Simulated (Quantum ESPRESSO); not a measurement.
# BaS (Fm-3m): potentials for phonons

Wanted: the same phonon run on BaS (Fm-3m) at several levels.

Program: Quantum ESPRESSO 7.5. Level of theory: DFT LDA, scalar-relativistic, plane waves, PseudoDojo norm-conserving pseudopotentials. Results are calculated unless marked as measured.

Report form: the programs' logs are mostly left out.

### Step 1. The structure

It takes space group Fm-3m (No. 225, cubic). The conventional cell has a = 6.388 Å, b = 6.388 Å, c = 6.388 Å, α = 90.00°, β = 90.00°, γ = 90.00°. Nearest to Ba lie 6 S at 3.19 Å. Nearest to S lie 6 Ba at 3.19 Å. Farther neighbours and most contacts between anions are not listed.

### Step 2. A first look

Before anything dear is run, a loose run with smearing shows whether this is a metal and how far the cell is from rest.

File probe.in:

```
&control
   calculation = 'scf'
   prefix = 'x'
   outdir = './tmp'
   pseudo_dir = './pseudo'
   tprnfor = .true.
   tstress = .true.
   verbosity = 'high'
/
&system
   ibrav = 0
   nat = 2
   ntyp = 2
   ecutwfc = 57.0
   occupations = 'smearing'
   smearing = 'gaussian'
   degauss = 0.01
/
&electrons
   conv_thr = 1.0d-07
   mixing_beta = 0.7
   electron_maxstep = 100
/
ATOMIC_SPECIES
 Ba    137.3270  Ba.upf
 S      32.0600  S.upf
CELL_PARAMETERS angstrom
     0.000000000    3.193750000    3.193750000
     3.193750000    0.000000000    3.193750000
     3.193750000    3.193750000    0.000000000
ATOMIC_POSITIONS crystal
 Ba     0.000000000   0.000000000   0.000000000
 S      0.500000000   0.500000000   0.500000000
K_POINTS automatic
 6 6 6 0 0 0
```

On the command line:

```sh
$ OMP_NUM_THREADS=1 mpirun -n 4 pw.x -nk 4 -in probe.in > probe.out
```

Wall time 4.1 s (4 MPI ranks of Arm Neoverse V1, shared host); 16 s of CPU time.

Read from the output:

```
volume per atom   : 32.58 Å³
pressure          : -2.191 GPa
gap on the k-mesh : 1.948 eV
```

A gap of 1.9 eV opens on this mesh, so the crystal is taken as an insulator; the start stands at -2.2 GPa.

### Step 3. Relaxing the cell and atoms

The relaxation runs at a cutoff a fifth above that of the response, since stress converges more slowly with the basis than frequencies do. Forces and stress are brought to rest with tight thresholds.

File relax.in:

```
&control
   calculation = 'vc-relax'
   prefix = 'x'
   outdir = './tmp'
   pseudo_dir = './pseudo'
   tprnfor = .true.
   tstress = .true.
   forc_conv_thr = 2.0d-05
   etot_conv_thr = 1.0d-07
   nstep = 40
/
&system
   ibrav = 0
   nat = 2
   ntyp = 2
   ecutwfc = 68
   occupations = 'fixed'
   nbnd = 10
/
&electrons
   conv_thr = 1.0d-11
   mixing_beta = 0.7
   electron_maxstep = 100
/
&ions
/
&cell
   press_conv_thr = 0.2
/
ATOMIC_SPECIES
 Ba    137.3270  Ba.upf
 S      32.0600  S.upf
CELL_PARAMETERS angstrom
     0.000000000    3.193750000    3.193750000
     3.193750000    0.000000000    3.193750000
     3.193750000    3.193750000    0.000000000
ATOMIC_POSITIONS crystal
 Ba     0.000000000   0.000000000   0.000000000
 S      0.500000000   0.500000000   0.500000000
K_POINTS automatic
 6 6 6 0 0 0
```

On the command line:

```sh
$ OMP_NUM_THREADS=1 mpirun -n 4 pw.x -nk 4 -in relax.in > relax.out
```

Elapsed: 25 s, on 4 MPI ranks.

Step by step:

| step | energy less that of the first step (eV) | largest force (eV/Å) | pressure (GPa) | volume (Å³) |
| --- | --- | --- | --- | --- |
| 1 | 0.0000 | 0.0000 | -2.19 | 65.15 |
| 2 | -0.0089 | 0.0000 | -1.73 | 64.43 |
| 3 | -0.0180 | 0.0000 | -0.98 | 63.35 |
| 4 | -0.0220 | 0.0000 | 0.07 | 61.98 |
| 5 | -0.0220 | 0.0000 | 0.00 | 62.08 |
| 6 | -0.0220 | 0.0000 | 0.00 | 62.07 |
| 7 | -0.0220 | 0.0000 | 0.00 | 62.07 |

| conventional cell, symmetrised | before | after | change |
| --- | --- | --- | --- |
| a (Å) | 6.388 | 6.285 | -1.6 % |
| b (Å) | 6.388 | 6.285 | -1.6 % |
| c (Å) | 6.388 | 6.285 | -1.6 % |
| volume (Å³/atom) | 32.58 | 31.04 | -4.7 % |

Final coordinates:

```
CELL_PARAMETERS angstrom
0.00000 3.14263 3.14263
3.14263 0.00000 3.14263
3.14263 3.14263 0.00000
ATOMIC_POSITIONS crystal
Ba 0.00000 0.00000 0.00000
S 0.50000 0.50000 0.50000
```

The last row of the table of steps is pw.x's closing run on a basis chosen anew for the final cell, so its energy can jump.

Read from the output:

```yaml
volume_per_atom: 31.04 Å³
pressure: -0.002 GPa
gap_on_the_k_mesh: 1.861 eV
```

The volume changes by -4.7 % from the cell with which this run began.

### Step 4. Self-consistent run for the response

The response is built on this ground state, so it is converged far tighter than an energy would need. With a gap, occupations are fixed, which also allows the response to an electric field.

File scf.in:

```
&control
   calculation = 'scf'
   prefix = 'x'
   outdir = './tmp'
   pseudo_dir = './pseudo'
   tprnfor = .true.
   tstress = .true.
/
&system
   ibrav = 0
   nat = 2
   ntyp = 2
   ecutwfc = 57.0
   occupations = 'fixed'
   nbnd = 10
/
&electrons
   conv_thr = 1.0d-12
   mixing_beta = 0.7
   electron_maxstep = 100
/
ATOMIC_SPECIES
 Ba    137.3270  Ba.upf
 S      32.0600  S.upf
CELL_PARAMETERS angstrom
     0.000000000    3.142634819    3.142634819
     3.142634819    0.000000000    3.142634819
     3.142634819    3.142634819    0.000000000
ATOMIC_POSITIONS crystal
 Ba     0.000000000   0.000000000   0.000000000
 S      0.500000000   0.500000000   0.500000000
K_POINTS automatic
 6 6 6 0 0 0
```

On the command line:

```sh
$ OMP_NUM_THREADS=1 mpirun -n 4 pw.x -nk 4 -in scf.in > scf.out
```

The job ended after 5 s (4 MPI ranks).

Read from the output:

* pressure: -0.004 GPa

The cell stands at -0.004 GPa, close enough for phonons.

### Step 5. Zone-centre response

At q = 0 one unit cell holds all displacements; symmetry groups them into irreducible representations that are solved one by one. The response to a field gives ε∞ and the Born charges, which polar modes need.

File ph.in:

```
phonons
&inputph
   prefix = 'x'
   outdir = './tmp'
   fildyn = 'g.dyn'
   tr2_ph = 1.0d-18
   epsil = .true.
/
0.000000000000 0.000000000000 0.000000000000
```

On the command line:

```sh
$ OMP_NUM_THREADS=1 mpirun -n 4 ph.x -nk 4 -in ph.in > ph.out
```

Wall time 72 s (4 MPI ranks); 4.7 min of CPU time.

Numbers from this step:

* miss of the charge sum rule: 0.01404 e
* largest acoustic frequency at the zone centre before the sum rule: 0.24 cm⁻¹
* highest optical zone-centre mode (no LO-TO term): 152.4 cm⁻¹
* lowest optical zone-centre mode: 152.4 cm⁻¹
* mean high-frequency dielectric constant: 5.260
* largest Born charge in size (third of the trace): 2.659 e

Born charge (rows field, columns displacement), before the sum rule (e), principal values of the symmetric part by kind of site:

| atom | atoms with these values | low | middle | high | mean |
| --- | --- | --- | --- | --- | --- |
| Ba1 | 1 | 2.65 | 2.65 | 2.65 | 2.65 |
| S2 | 1 | -2.66 | -2.66 | -2.66 | -2.66 |

In full for Ba1:

```
2.65 0.00 0.00
0.00 2.65 0.00
0.00 0.00 2.65
```

High-frequency dielectric tensor:

```
5.26 0.00 0.00
0.00 5.26 0.00
0.00 0.00 5.26
```

The acoustic modes at Γ come out as far as 0.2 cm⁻¹ from zero, where they should vanish, a small numerical error; the Born charges miss their sum rule by 0.014 e, which is good.

### Step 6. Zone-centre analysis

A rigid shift of the crystal must cost nothing, but grids and finite bases break this; the acoustic sum rule is imposed before the matrix is diagonalised again. With Born charges the intensities follow, and the static dielectric tensor.

File dynmat.in:

```
&input
   fildyn = 'g.dyn'
   asr = 'simple'
   fileig = 'dynmat.eig'
   lperm = .true.
/
```

On the command line:

```sh
$ dynmat.x -in dynmat.in > dynmat.out
```

Run time: 0.47 s. Hardware: 1 thread.

This step gave:

- mean static dielectric constant: 14.50

Unit eigenvectors of the mass-weighted matrix after the sum rule; no LO-TO term. Modes at Γ, with each element's share of the kinetic energy:

| mode | frequency (cm⁻¹) | symmetry | Ba % | S % |
| --- | --- | --- | --- | --- |
| 1 | 0.0 | acoustic | 81 | 19 |
| 2 | 0.0 | acoustic | 81 | 19 |
| 3 | 0.0 | acoustic | 81 | 19 |
| 4 | 152.4 | T1u | 19 | 81 |
| 5 | 152.4 | T1u | 19 | 81 |
| 6 | 152.4 | T1u | 19 | 81 |

Displacements in mode 5 (152.4 cm⁻¹), the largest set to 1:
```
Ba1  0.00  0.00 -0.23
S2   0.00  0.00  1.00
```

Degenerate modes summed, no LO-TO term. Lines of the infrared spectrum (strongest = 100):

| position (cm⁻¹) | lines merged | label | IR intensity, relative |
| --- | --- | --- | --- |
| 152 | 3 | T1u | 100 |

Static dielectric tensor (ions relaxed, fixed cell):

```
14.50  0.00  0.00
 0.00 14.50  0.00
 0.00  0.00 14.50
```

The rule moves no optical mode by more than 0.1 cm⁻¹.

### Step 7. Modes along a direction of q (1 0 0)

A longitudinal polar mode sets up a macroscopic field that stiffens it; the term hangs on the direction from which q goes to zero.

File dynmat.in:

```
&input
   fildyn = 'g.dyn'
   asr = 'simple'
   fileig = 'dynmat.eig'
   q(1) = 1.0
   q(2) = 0.0
   q(3) = 0.0
/
```

On the command line:

```sh
$ dynmat.x -in dynmat.in > dynmat.out
```

The job ended after 0.46 s (1 thread).

This step gave:

```
highest mode moved by the LO-TO term : 253.0 cm⁻¹
```

Zone-centre frequencies as printed; negative means imaginary. Modes:

| mode | frequency (cm⁻¹) |
| --- | --- |
| 1 | 0 |
| 2 | 0 |
| 3 | 0 |
| 4 | 152.4 |
| 5 | 152.4 |
| 6 | 253 |

The field moves one mode, from 152 to 253 cm⁻¹; the others stay.

### Step 8. Relaxing the cell and atoms, LDA, GBRV ultrasoft

Each level has its own equilibrium cell, and frequencies belong to that cell.

The potential files change with the level, under the same file names as before.

This step: DFT LDA, scalar-relativistic, plane waves, GBRV ultrasoft pseudopotentials (Quantum ESPRESSO 7.5).

relax.in, as its differences from that of step 3:

```diff
@@ -15,3 +15,4 @@
    ntyp = 2
-   ecutwfc = 68
+   ecutwfc = 48
+   ecutrho = 288.0
    occupations = 'fixed'
@@ -33,5 +34,5 @@
 CELL_PARAMETERS angstrom
-     0.000000000    3.193750000    3.193750000
-     3.193750000    0.000000000    3.193750000
-     3.193750000    3.193750000    0.000000000
+     0.000000000    3.142634819    3.142634819
+     3.142634819    0.000000000    3.142634819
+     3.142634819    3.142634819    0.000000000
 ATOMIC_POSITIONS crystal
```

On the command line:

```sh
$ OMP_NUM_THREADS=1 mpirun -n 4 pw.x -nk 4 -in relax.in > relax.out
```

It took 15 s on 4 MPI ranks; 61 s of CPU time.

Little changed from the start: no atom moved by 0.005 Å and no cell edge by 0.1 %.

Read from the output:

```
pressure          : -0.01300 GPa
gap on the k-mesh : 1.900 eV
```

### Step 9. Self-consistent run for the response, LDA, GBRV ultrasoft

scf.in, as its differences from that of step 4:

```diff
@@ -12,3 +12,4 @@
    ntyp = 2
-   ecutwfc = 57.0
+   ecutwfc = 40.0
+   ecutrho = 240.0
    occupations = 'fixed'
```

On the command line:

```sh
$ OMP_NUM_THREADS=1 mpirun -n 4 pw.x -nk 4 -in scf.in > scf.out
```

It took 6.5 s on 4 MPI ranks.

Numbers from this step:

* pressure: -0.05100 GPa

### Step 10. Linear response at Γ, LDA, GBRV ultrasoft

It starts from a fresh copy of the ground state of step 9.

ph.in is that of step 5.

On the command line:

```sh
$ OMP_NUM_THREADS=1 mpirun -n 4 ph.x -nk 4 -in ph.in > ph.out
```

Elapsed: 72 s, on 4 MPI ranks; 4.8 min of CPU time.

This step gave:

```
miss of the charge sum rule                                       : 0.01157 e
largest acoustic frequency at the zone centre before the sum rule : -5.29 cm⁻¹
highest optical zone-centre mode (no LO-TO term)                  : 152.5 cm⁻¹
lowest optical zone-centre mode                                   : 152.5 cm⁻¹
mean high-frequency dielectric constant                           : 5.213
largest Born charge in size (third of the trace)                  : 2.660 e
```

Born charge (rows field, columns displacement), before the sum rule (e), principal values of the symmetric part by kind of site:

| atom | atoms with these values | low | middle | high | mean |
| --- | --- | --- | --- | --- | --- |
| Ba1 | 1 | 2.65 | 2.65 | 2.65 | 2.65 |
| S2 | 1 | -2.66 | -2.66 | -2.66 | -2.66 |

In full for Ba1:

```
2.65 0.00 0.00
0.00 2.65 0.00
0.00 0.00 2.65
```

The acoustic modes at Γ come out as far as 5.3 cm⁻¹ from zero, where they should vanish, a small numerical error; the Born charges miss their sum rule by 0.012 e, which is good.

### Step 11. Zone-centre analysis, LDA, GBRV ultrasoft

File dynmat.in:

```
&input
   fildyn = 'g.dyn'
   asr = 'simple'
   fileig = 'dynmat.eig'
   lperm = .true.
/
```

On the command line:

```sh
$ dynmat.x -in dynmat.in > dynmat.out
```

It took 0.46 s on 1 thread.

Read from the output:

```
highest optical zone-centre mode (no LO-TO term) : 152.6 cm⁻¹
lowest optical zone-centre mode                  : 152.6 cm⁻¹
mean static dielectric constant                  : 14.44
```

Unit eigenvectors of the mass-weighted matrix after the sum rule; no LO-TO term. Modes at Γ, with each element's share of the kinetic energy:

| mode | frequency (cm⁻¹) | symmetry | Ba % | S % |
| --- | --- | --- | --- | --- |
| 1 | 0.0 | acoustic | 81 | 19 |
| 2 | 0.0 | acoustic | 81 | 19 |
| 3 | 0.0 | acoustic | 81 | 19 |
| 4 | 152.6 | T1u | 19 | 81 |
| 5 | 152.6 | T1u | 19 | 81 |
| 6 | 152.6 | T1u | 19 | 81 |

With LDA and GBRV ultrasoft the highest optical mode lies at 153 cm⁻¹, +0.2 % from the first level, in the same cell.

### Step 12. The LO-TO splitting (0 0 1)

File dynmat.in:

```
&input
   fildyn = 'g.dyn'
   asr = 'simple'
   fileig = 'dynmat.eig'
   q(1) = 0.0
   q(2) = 0.0
   q(3) = 1.0
/
```

On the command line:

```sh
$ dynmat.x -in dynmat.in > dynmat.out
```

Run time: 0.45 s. Hardware: 1 thread.

This step gave:

```
highest mode moved by the LO-TO term : 254.0 cm⁻¹
```

Zone-centre frequencies as printed; negative means imaginary. Modes:

| mode | frequency (cm⁻¹) |
| --- | --- |
| 1 | 0 |
| 2 | 0 |
| 3 | 0 |
| 4 | 152.6 |
| 5 | 152.6 |
| 6 | 254 |

The field moves one mode, from 153 to 254 cm⁻¹; the others stay.

### Step 13. The ladder

Simple sum rule. Levels:

| functional | potentials | ecutwfc (Ry) | k mesh | volume (Å³/atom) | pressure (GPa) | gap (eV) | optical mode 1 (cm⁻¹) | optical mode 2 (cm⁻¹) | optical mode 3 (cm⁻¹) | mean ε∞ | CPU time (s) |
| --- | --- | --- | --- | --- | --- | --- | --- | --- | --- | --- | --- |
| LDA | PseudoDojo norm-conserving | 57 | 6x6x6 | 31.04 | 0 | 1.861 | 152.4 | 152.4 | 152.4 | 5.26 | 304.1 |
| LDA | GBRV ultrasoft | 40 | 6x6x6 | 31.04 | -0.05 | 1.9 | 152.6 | 152.6 | 152.6 | 5.213 | 312.2 |

### Step 14. Summary of results

```
space group after relaxation                                                        : Fm-3m
volume per atom                                                                     : 31.0 Å³
gap on the k-mesh                                                                   : 1.86 eV
highest optical zone-centre mode (no LO-TO term)                                    : 152.4 cm⁻¹
highest mode moved by the LO-TO term                                                : 253.0 cm⁻¹
mean high-frequency dielectric constant                                             : 5.26
largest Born charge in size (third of the trace)                                    : 2.66 e
mean static dielectric constant                                                     : 14.5
imaginary optical modes at the zone centre, first level (no q mesh in this session) : none
highest listed optical mode, LDA with PseudoDojo NC                                 : 152.4 cm⁻¹
highest listed optical mode, LDA with GBRV ultrasoft                                : 152.6 cm⁻¹
```

What this shows: All levels share one cell and span 0.2 % in the highest listed mode, with one functional throughout. Left out of this account: PBE with PseudoDojo NC, since it is gradient-corrected and no frozen-mode check or second program bears its response out. What is said of the levels holds for those shown. At the LDA level the optical modes of BaS (Fm-3m) at the zone centre (no LO-TO term) lie at 152 cm⁻¹. Along the directions run, the highest mode that the macroscopic field moves lies at 253 cm⁻¹. Lattice motion raises the mean dielectric constant from 5.260 to 14.50. The Born charge of S is -2.659 e against a formal charge of -2, somewhat above it. The Lyddane-Sachs-Teller relation holds: (ωLO/ωTO)² is 2.76 and ε₀/ε∞ is 2.76. These are harmonic frequencies at zero temperature: anharmonic shifts and linewidths and thermal expansion are left out. Spin-orbit coupling is left out, which can matter for the heavy elements here. The LDA runs differ in the fit of the correlation energy, Perdew-Zunger in some and Perdew-Wang in others.

[Host names and launcher messages were left out of these logs when they were recorded.]

[Logs are printed without paths, hosts, clocks, repeated set-up lines and the standing remarks that a program may print on its own settings, such as how far it seeks lower states.]

[Hosts, paths, dates, database ids (printed as entryN), source tags and the programs' standing remarks are cut or masked in the printed files.]
